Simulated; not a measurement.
# K2TiF6 (P-3m1): the host for defect calculations, part 2 of 3

Before any defect goes in: K2TiF6 (P-3m1) at rest, and how it screens a charge.

Plane-wave PAW DFT, PBEsol; relaxation of the host's cell and atoms; PAW set soft_1 (the session's first sound run).

So far: Set-up; Host cell relaxation. The relaxed cell has a = 5.712, c = 4.637 Å (conventional setting).

### 3. Dielectric tensors of the host

The response to a uniform electric field gives the electronic dielectric tensor.

This step: plane-wave PAW DFPT, PBEsol; dielectric tensors, Born charges and zone-centre modes of the host; PAW set soft_1.

Input file eps/input.yaml:

```yaml
crystal:
  lattice:
    - [5.7116458724, 0.0, 0.0]
    - [-2.8558229362, 4.9464304229, 0.0]
    - [0.0, 0.0, 4.63739751]
  atoms:
    - { symbol: K, position: [0.3333333333, 0.6666666667, 0.6995893734] }
    - { symbol: K, position: [0.6666666667, 0.3333333333, 0.3004106266] }
    - { symbol: Ti, position: [0.0, 0.0, 0.0] }
    - { symbol: F, position: [0.3142817196, 0.1571408598, 0.7747451467] }
    - { symbol: F, position: [0.8428591402, 0.1571408598, 0.7747451467] }
    - { symbol: F, position: [0.8428591402, 0.6857182804, 0.7747451467] }
    - { symbol: F, position: [0.1571408598, 0.3142817196, 0.2252548533] }
    - { symbol: F, position: [0.6857182804, 0.8428591402, 0.2252548533] }
    - { symbol: F, position: [0.1571408598, 0.8428591402, 0.2252548533] }
basis:
  ecutwfc: 420
hamiltonian:
  xc: pbesol
  pseudopotentials: { kind: paw, paw: { folder: soft_1 }, xc_functional: pbe }
kpoints:
  mp_grid: { grid: [5, 5, 5] }
scf:
  occupations: { method: fixed }
  max_iter: 100
phonons:
  method: dfpt
  dielectric: true
  rigid_motions: translations
```

Started as:

```
dft run input.yaml --threads 8 --pin off --max-ram 17899MiB --backend cpu --events-out ev --progress --plain --runs-dir out
```

Numbers of over 12 decimals in the logs are rounded to 6 here.

What it wrote:

```text
[...]
Crystal: 9 atoms, lattice volume = 131.017 Å³
Basis set: ecut = 420 eV, 2607 PW (Γ), exchange–correlation on 80×80×64 points (8 copies of the dense FFT grid, shifted against one another)
Bands: 45, of which v1, the nominal top of the filled ones, is band 36 counted from 1 (35 counted from 0)
Symmetry: 12 space group operations
k-points: 63 of 125 (irreducible under 1 space group operation, time reversal used)
[...]
SCF iter   1: F=—  HF=-10328.219298 eV  |F-HF|=—  |Δ(HF+E_count)|=         —  Δρ=1.52e-1  dr2=2.96e1  ethr=3.10e-3  ⟨swp⟩=4.0  Hψ=9015  notcnv=0  defer=377
[...]
SCF iter  12: F=-10321.323897 eV  HF=-10321.323897 eV  |F-HF|=7.28e-12  |Δ(HF+E_count)|=  5.46e-10  Δρ=2.23e-7  dr2=5.68e-11  ethr=1.00e-12  ⟨swp⟩=14.9  Hψ=18169  notcnv=0
SCF 1 converged in 12 iterations: F = -10321.323897 eV  dr2 = 5.68e-11
[...]
NSCF: frozen V_eff on 9 k-points
DFPT response loops at Γ: preconditioner auto → none (the input reference at scf.mixing.eps_inf says where Resta's filter doesn't serve); β = 0.50; Broyden in place of MSR1
SCF converged after 12 iterations
Free energy (F): -10321.323897 eV
[...]
Internal energy: -10321.323897 eV  (E = F + TS)
E sigma→0 (E₀):  -10321.323897 eV
Fermi energy:    1.566301 eV
[...]
--- Band table (eV; the first three rows and the last of 63) ---
[...]
[... further k-points left out ...]
--- Phonons (Γ-DFPT): 6 representative perturbations + reference, on 63 of 125 k-points (Σ response iterations 22) ---
  k mesh reduced under 1 symmetry operation, with k and −k counted as one. Each operation leaves every solved perturbation unchanged. A smaller set is not considered because the run solves the response to a homogeneous field
  ASR residual: 1.160e-4 → 0.000e0 eV/Å²; symmetrization residual: 2.246e-5 eV/Å²
  ASR residual per site (eV/Å²): 8.51e-6 8.51e-6 1.16e-4 9.13e-5 9.13e-5 9.90e-5 9.90e-5 9.13e-5 9.13e-5
  Γ frequencies (cm⁻¹): 0.00 0.00 0.00 39.10 75.67 75.67 84.14 91.92 106.37 106.37 117.42 117.42 166.01 166.01 169.71 247.32 276.59 276.59 283.79 283.79 287.06 455.34 455.34 546.31 559.06 559.06 591.84
  ε∞ (high-frequency dielectric tensor):
        2.348915     0.000000     0.000000
        0.000000     2.348915    -0.000000
        0.000000    -0.000000     2.296167
  ε⁰ (static dielectric tensor: ions relaxed, cell fixed):
        9.475035    -0.000000    -0.000000
       -0.000000     9.475035     0.000000
       -0.000000     0.000000    10.723179
  ε⁰ − ε∞ (ionic part):
        7.126121    -0.000000    -0.000000
       -0.000000     7.126121     0.000000
       -0.000000     0.000000     8.427013
  softest optical mode at Γ: 39.10 cm⁻¹; the repairs (sum rule, projections) moved no ω² at Γ by more than (3.21 cm⁻¹)²
  Born effective charges Z* (e; rows j = field, columns β = displacement):
    site 0:
         1.28399    0.00000    0.00000
         0.00000    1.28399    0.00000
         0.00000   -0.00000    1.22488
    site 1:
         1.28399    0.00000    0.00000
         0.00000    1.28399    0.00000
         0.00000   -0.00000    1.22488
    site 2:
         4.19733    0.00000    0.00000
         0.00000    4.19733    0.00000
         0.00000   -0.00000    4.03658
    site 3:
        -1.32554   -0.34293    0.47793
        -0.34293   -0.92956    0.27593
         0.49126    0.28363   -1.08106
    site 4:
        -1.32554    0.34293   -0.47793
         0.34293   -0.92956    0.27593
        -0.49126    0.28363   -1.08106
    site 5:
        -0.73157    0.00000    0.00000
         0.00000   -1.52353   -0.55186
         0.00000   -0.56725   -1.08106
    site 6:
        -0.73157    0.00000    0.00000
         0.00000   -1.52353   -0.55186
         0.00000   -0.56725   -1.08106
    site 7:
        -1.32554   -0.34293    0.47793
        -0.34293   -0.92956    0.27593
         0.49126    0.28363   -1.08106
    site 8:
        -1.32554    0.34293   -0.47793
         0.34293   -0.92956    0.27593
        -0.49126    0.28363   -1.08106
  Z* charge neutrality: 1.245e-5 e pre-enforcement
  k-mesh period / interband length: 23.2 Å / 0.87 Å = 26.57 at k = (0.0000, 0.0000, 0.0000), direct gap 5.018 eV — 14 or more, which is no proof of convergence
  optical modes at Γ without the LO–TO term, one row a degenerate level:
      ω (cm⁻¹)  modes    IR ((D/Å)²/amu)
         39.10      1             0.0000
         75.67      2             0.0000
         84.14      1             3.0851
         91.92      1             0.0000
[...]
optical modes at Γ + LO–TO along q̂ = [1.0000, 0.0000, 0.0000]:
      ω (cm⁻¹)  modes    IR ((D/Å)²/amu)
[...]
optical modes at Γ + LO–TO along q̂ = [0.0000, 1.0000, 0.0000]:
      ω (cm⁻¹)  modes    IR ((D/Å)²/amu)
[...]
optical modes at Γ + LO–TO along q̂ = [0.0000, 0.0000, 1.0000]:
      ω (cm⁻¹)  modes    IR ((D/Å)²/amu)
[...]
117.42      2             0.0000
        141.01      1             0.9906
        166.01      2             0.0003
        169.71      1             0.0000
        268.93      1             1.2741
        276.59      2             0.0000
        283.79      2             2.1131
        287.06      1             0.0000
        455.34      2             0.0000
        559.06      2            33.3905
        591.84      1             0.0000
        647.86      1            18.2188
```

It took 55 s on 8 threads of Arm Neoverse V2, shared host; peak memory 1.8 GiB.

Electronic dielectric tensor:

```
2.35 0.00 0.00
0.00 2.35 0.00
0.00 0.00 2.30
```

Static dielectric tensor:

```
 9.47  0.00  0.00
 0.00  9.47  0.00
 0.00  0.00 10.72
```

The principal values of the electronic dielectric tensor are 2.30, 2.35 and 2.35. The principal values of the static dielectric tensor are 9.47, 9.47 and 10.72.

### 4. Defect free supercell relaxed in its symmetry

This cell, the one that will hold the defects, is built from the relaxed host. Its coarser k-points can move the atoms a little, so it is relaxed from the symmetric sites, as the reference for the test of stability.

This step: plane-wave PAW DFT, PBEsol; relaxation of the defect-free supercell in its symmetry; PAW set soft_1.

System of this step: K2TiF6 (P-3m1). It takes space group P-3m1 (No. 164, trigonal). The conventional cell has a = 5.712 Å, b = 5.712 Å, c = 4.637 Å, α = 90.00°, β = 90.00°, γ = 120.00°. Nearest to K lie 12 F at 2.81 to 3.00 Å. Ti has 6 F at 1.87 Å nearest. Nearest to F lie 1 Ti at 1.87 Å and 4 K at 2.81 to 3.00 Å. Nearest to F lie 1 Ti at 1.87 Å and 4 K at 2.81 to 3.00 Å. Farther neighbours and most contacts between anions are not listed.

Input file pristine.symmetric/input.yaml:

```yaml
crystal:
  lattice:
    - [-8.5674688086, 4.9464304229, 4.63739751]
    - [8.5674688086, -4.9464304229, 4.63739751]
    - [2.8558229362, 4.9464304229, -4.63739751]
  atoms:
    - { symbol: K, position: [0.18312802, 0.0164613534, 0.5] }
    - { symbol: K, position: [0.18312802, 0.5164613534, 0.0] }
    - { symbol: K, position: [0.68312802, 0.0164613534, 0.0] }
    - { symbol: K, position: [0.68312802, 0.5164613534, 0.5] }
    - { symbol: K, position: [0.31687198, 0.4835386466, 0.5] }
    - { symbol: K, position: [0.31687198, 0.9835386466, 0.0] }
    - { symbol: K, position: [0.81687198, 0.4835386466, 0.0] }
    - { symbol: K, position: [0.81687198, 0.9835386466, 0.5] }
    - { symbol: Ti, position: [0.0, 0.0, 0.0] }
    - { symbol: Ti, position: [0.0, 0.5, 0.5] }
    - { symbol: Ti, position: [0.5, 0.0, 0.5] }
    - { symbol: Ti, position: [0.5, 0.5, 0.0] }
    - { symbol: F, position: [0.4659430033, 0.0445134332, 0.7357112897] }
    - { symbol: F, position: [0.4659430033, 0.5445134332, 0.2357112897] }
    - { symbol: F, position: [0.9659430033, 0.0445134332, 0.2357112897] }
    - { symbol: F, position: [0.9659430033, 0.5445134332, 0.7357112897] }
    - { symbol: F, position: [0.4659430033, 0.3088021435, 0.0] }
    - { symbol: F, position: [0.4659430033, 0.8088021435, 0.5] }
    - { symbol: F, position: [0.9659430033, 0.3088021435, 0.5] }
    - { symbol: F, position: [0.9659430033, 0.8088021435, 0.0] }
    - { symbol: F, position: [0.2302317136, 0.3088021435, 0.7642887103] }
    - { symbol: F, position: [0.2302317136, 0.8088021435, 0.2642887103] }
    - { symbol: F, position: [0.7302317136, 0.3088021435, 0.2642887103] }
    - { symbol: F, position: [0.7302317136, 0.8088021435, 0.7642887103] }
    - { symbol: F, position: [0.2697682864, 0.1911978565, 0.2357112897] }
    - { symbol: F, position: [0.2697682864, 0.6911978565, 0.7357112897] }
    - { symbol: F, position: [0.7697682864, 0.1911978565, 0.7357112897] }
    - { symbol: F, position: [0.7697682864, 0.6911978565, 0.2357112897] }
    - { symbol: F, position: [0.0340569967, 0.4554865668, 0.2642887103] }
    - { symbol: F, position: [0.0340569967, 0.9554865668, 0.7642887103] }
    - { symbol: F, position: [0.5340569967, 0.4554865668, 0.7642887103] }
    - { symbol: F, position: [0.5340569967, 0.9554865668, 0.2642887103] }
    - { symbol: F, position: [0.0340569967, 0.1911978565, 0.0] }
    - { symbol: F, position: [0.0340569967, 0.6911978565, 0.5] }
    - { symbol: F, position: [0.5340569967, 0.1911978565, 0.5] }
    - { symbol: F, position: [0.5340569967, 0.6911978565, 0.0] }
basis:
  ecutwfc: 420
  xc_grid: 2
hamiltonian:
  xc: pbesol
  pseudopotentials: { kind: paw, paw: { folder: soft_1 }, xc_functional: pbe }
kpoints:
  mp_grid: { grid: [1, 1, 1] }
scf:
  occupations: { method: fermi_dirac, width: 0.01 }
  max_iter: 100
  lower_state_search: "off"
output:
  forces: true
relax:
  f_tol: 0.015
  max_steps: 60
  escape_saddle: false
checkpoint:
  write: "../pristine.symmetric.run"
  compress: false
  write_wavefunctions: false
  write_every: 100000
```

What it wrote:

```text
[...]
Crystal: 36 atoms, lattice volume = 524.068 Å³
Basis set: ecut = 420 eV, 10293 PW (Γ), exchange–correlation on 150×150×100 points (8 copies of the dense FFT grid, shifted against one another)
Bands: 180, of which v1, the nominal top of the filled ones, is band 144 counted from 1 (143 counted from 0)
Symmetry: 16 space group operations
[...]
k-points: 1
[...]
SCF iter   1: F=—  HF=-41312.515573 eV  |F-HF|=—  |Δ(HF+E_count)|=         —  Δρ=1.50e-1  dr2=1.16e2  ethr=3.10e-3  ⟨swp⟩=7.0  Hψ=717  notcnv=0  defer=4
[...]
SCF iter   8: F=-41285.181357 eV  HF=-41285.181357 eV  |F-HF|=4.39e-7  |Δ(HF+E_count)|=   3.90e-5  Δρ=2.92e-5  dr2=2.70e-6  ethr=1.95e-9  ⟨swp⟩=4.0  Hψ=536  notcnv=0
SCF 1 converged in 8 iterations: F = -41285.181357 eV  dr2 = 2.70e-6
[...]
relax step   1: F+E_penalty+E_count = -41285.18135672 eV  Δ(F+E_penalty+E_count) = +0.000e0 eV  max|allowed force component| = 1.099e-2 eV/Å  Δτ_max = 0.0000 Å  (8 SCF iters, dr2 threshold 5.63e-6 eV, accepted)
[...]
SCF iter   4: F=-41285.181358 eV  HF=-41285.181358 eV  |F-HF|=3.73e-8  |Δ(HF+E_count)|=   2.96e-7  Δρ=2.70e-6  dr2=5.03e-8  ethr=3.47e-11  ⟨swp⟩=3.0  Hψ=472  notcnv=0
SCF 2 converged in 4 iterations: F = -41285.181358 eV  dr2 = 5.03e-8
relax step   2: F+E_penalty+E_count = -41285.18135812 eV  Δ(F+E_penalty+E_count) = -1.396e-6 eV  max|allowed force component| = 1.103e-2 eV/Å  Δτ_max = 0.0000 Å  (4 SCF iters, accepted)
SCF converged after 4 iterations
Free energy (F): -41285.181358 eV
[...]
Internal energy: -41285.181358 eV  (E = F + TS)
E sigma→0 (E₀):  -41285.181358 eV
Fermi energy:    4.077693 eV
[...]
--- Forces (eV/Å), atoms counted from 1 ---
  atom   1  K      0.00253028    -0.00146086     0.00128806
  atom   2  K      0.00253028    -0.00146086     0.00128806
  atom   3  K      0.00253028    -0.00146086     0.00128806
  atom   4  K      0.00253028    -0.00146086     0.00128806
  atom   5  K     -0.00253028     0.00146086    -0.00128806
  atom   6  K     -0.00253028     0.00146086    -0.00128806
  atom   7  K     -0.00253028     0.00146086    -0.00128806
  atom   8  K     -0.00253028     0.00146086    -0.00128806
  atom   9  Ti     0.00000000    -0.00000000     0.00000000
  atom  10  Ti     0.00000000    -0.00000000    -0.00000000
  atom  11  Ti     0.00000000     0.00000000     0.00000000
  atom  12  Ti     0.00000000    -0.00000000     0.00000000
  atom  13  F     -0.00688145     0.00429257     0.01102679
  atom  14  F     -0.00688145     0.00429257     0.01102679
  atom  15  F     -0.00688145     0.00429257     0.01102679
  atom  16  F     -0.00688145     0.00429257     0.01102679
  atom  17  F      0.00401356    -0.00231723    -0.00740925
  atom  18  F      0.00401356    -0.00231723    -0.00740925
  atom  19  F      0.00401356    -0.00231723    -0.00740925
  atom  20  F      0.00401356    -0.00231723    -0.00740925
  atom  21  F     -0.00715820     0.00381322     0.01102679
  atom  22  F     -0.00715820     0.00381322     0.01102679
  atom  23  F     -0.00715820     0.00381322     0.01102679
  atom  24  F     -0.00715820     0.00381322     0.01102679
  atom  25  F      0.00715820    -0.00381322    -0.01102679
  atom  26  F      0.00715820    -0.00381322    -0.01102679
  atom  27  F      0.00715820    -0.00381322    -0.01102679
  atom  28  F      0.00715820    -0.00381322    -0.01102679
  atom  29  F      0.00688145    -0.00429257    -0.01102679
  atom  30  F      0.00688145    -0.00429257    -0.01102679
  atom  31  F      0.00688145    -0.00429257    -0.01102679
  atom  32  F      0.00688145    -0.00429257    -0.01102679
  atom  33  F     -0.00401356     0.00231723     0.00740925
  atom  34  F     -0.00401356     0.00231723     0.00740925
  atom  35  F     -0.00401356     0.00231723     0.00740925
  atom  36  F     -0.00401356     0.00231723     0.00740925
  max |Σ_I F_I| component: 6.94e-18 eV/Å
--- Relaxed structure (2 steps of the walk, 2 accepted, 0 SCFs on fresh bases) ---
  F+E_penalty+E_count = -41285.18135812 eV   max|allowed force component| = 1.103e-2 eV/Å
  atoms:
    - { symbol: K, position: [0.183128, 0.016461, 0.500000] }
    - { symbol: K, position: [0.183128, 0.516461, 5.551115123125783e-17] }
    - { symbol: K, position: [0.683128, 0.016461, 0.0] }
    - { symbol: K, position: [0.683128, 0.516461, 0.5] }
    - { symbol: K, position: [0.316872, 0.483539, 0.500000] }
    - { symbol: K, position: [0.31687198, 0.9835386466, 0.0] }
    - { symbol: K, position: [0.816872, 0.483539, -5.551115123125783e-17] }
    - { symbol: K, position: [0.816872, 0.983539, 0.500000] }
    - { symbol: Ti, position: [0.0, 0.0, 0.0] }
    - { symbol: Ti, position: [-1.3384122152587905e-17, 0.500000, 0.5] }
    - { symbol: Ti, position: [0.500000, -5.551115123125783e-17, 0.500000] }
    - { symbol: Ti, position: [0.500000, 0.500000, 0.0] }
    - { symbol: F, position: [0.465943, 0.044513, 0.735711] }
    - { symbol: F, position: [0.465943, 0.544513, 0.2357112897] }
    - { symbol: F, position: [0.965943, 0.044513, 0.235711] }
    - { symbol: F, position: [0.965943, 0.544513, 0.735711] }
    - { symbol: F, position: [0.465943, 0.308802, -2.7755575615628914e-17] }
    - { symbol: F, position: [0.465943, 0.808802, 0.500000] }
    - { symbol: F, position: [0.965943, 0.308802, 0.500000] }
    - { symbol: F, position: [0.9659430033, 0.808802, -6.938893903907228e-17] }
    - { symbol: F, position: [0.230232, 0.308802, 0.764289] }
    - { symbol: F, position: [0.2302317136, 0.808802, 0.264289] }
    - { symbol: F, position: [0.730232, 0.3088021435, 0.264289] }
    - { symbol: F, position: [0.730232, 0.808802, 0.764289] }
    - { symbol: F, position: [0.269768, 0.191198, 0.235711] }
    - { symbol: F, position: [0.269768, 0.691198, 0.7357112897] }
    - { symbol: F, position: [0.769768, 0.191198, 0.735711] }
    - { symbol: F, position: [0.769768, 0.691198, 0.235711] }
    - { symbol: F, position: [0.034057, 0.455487, 0.2642887103] }
    - { symbol: F, position: [0.034057, 0.955487, 0.7642887103] }
    - { symbol: F, position: [0.5340569967, 0.455487, 0.764289] }
    - { symbol: F, position: [0.534057, 0.955487, 0.2642887103] }
    - { symbol: F, position: [0.034057, 0.1911978565, 2.7755575615628914e-17] }
    - { symbol: F, position: [0.034057, 0.691198, 0.5] }
    - { symbol: F, position: [0.534057, 0.191198, 0.500000] }
    - { symbol: F, position: [0.5340569967, 0.691198, 0.0] }
```

Wall time 1.7 s (8 threads); peak memory 0.73 GiB; 11 s of CPU time.

No atom moved by 0.005 Å in the relaxation.

(Continued in part 3 of 3.)

[Logs are printed without paths, hosts, clocks, repeated set-up lines and the standing remarks that a program may print on its own settings, such as how far it seeks lower states.]

[Hosts, paths, dates, database ids (printed as entryN), source tags and the programs' standing remarks are cut or masked in the printed files.]

[Runs of the host that timed out are not shown.]

[For some hosts the program warned that the k-mesh of the response run may be too coarse for force constants and the static dielectric constant; such warnings are not always shown.]
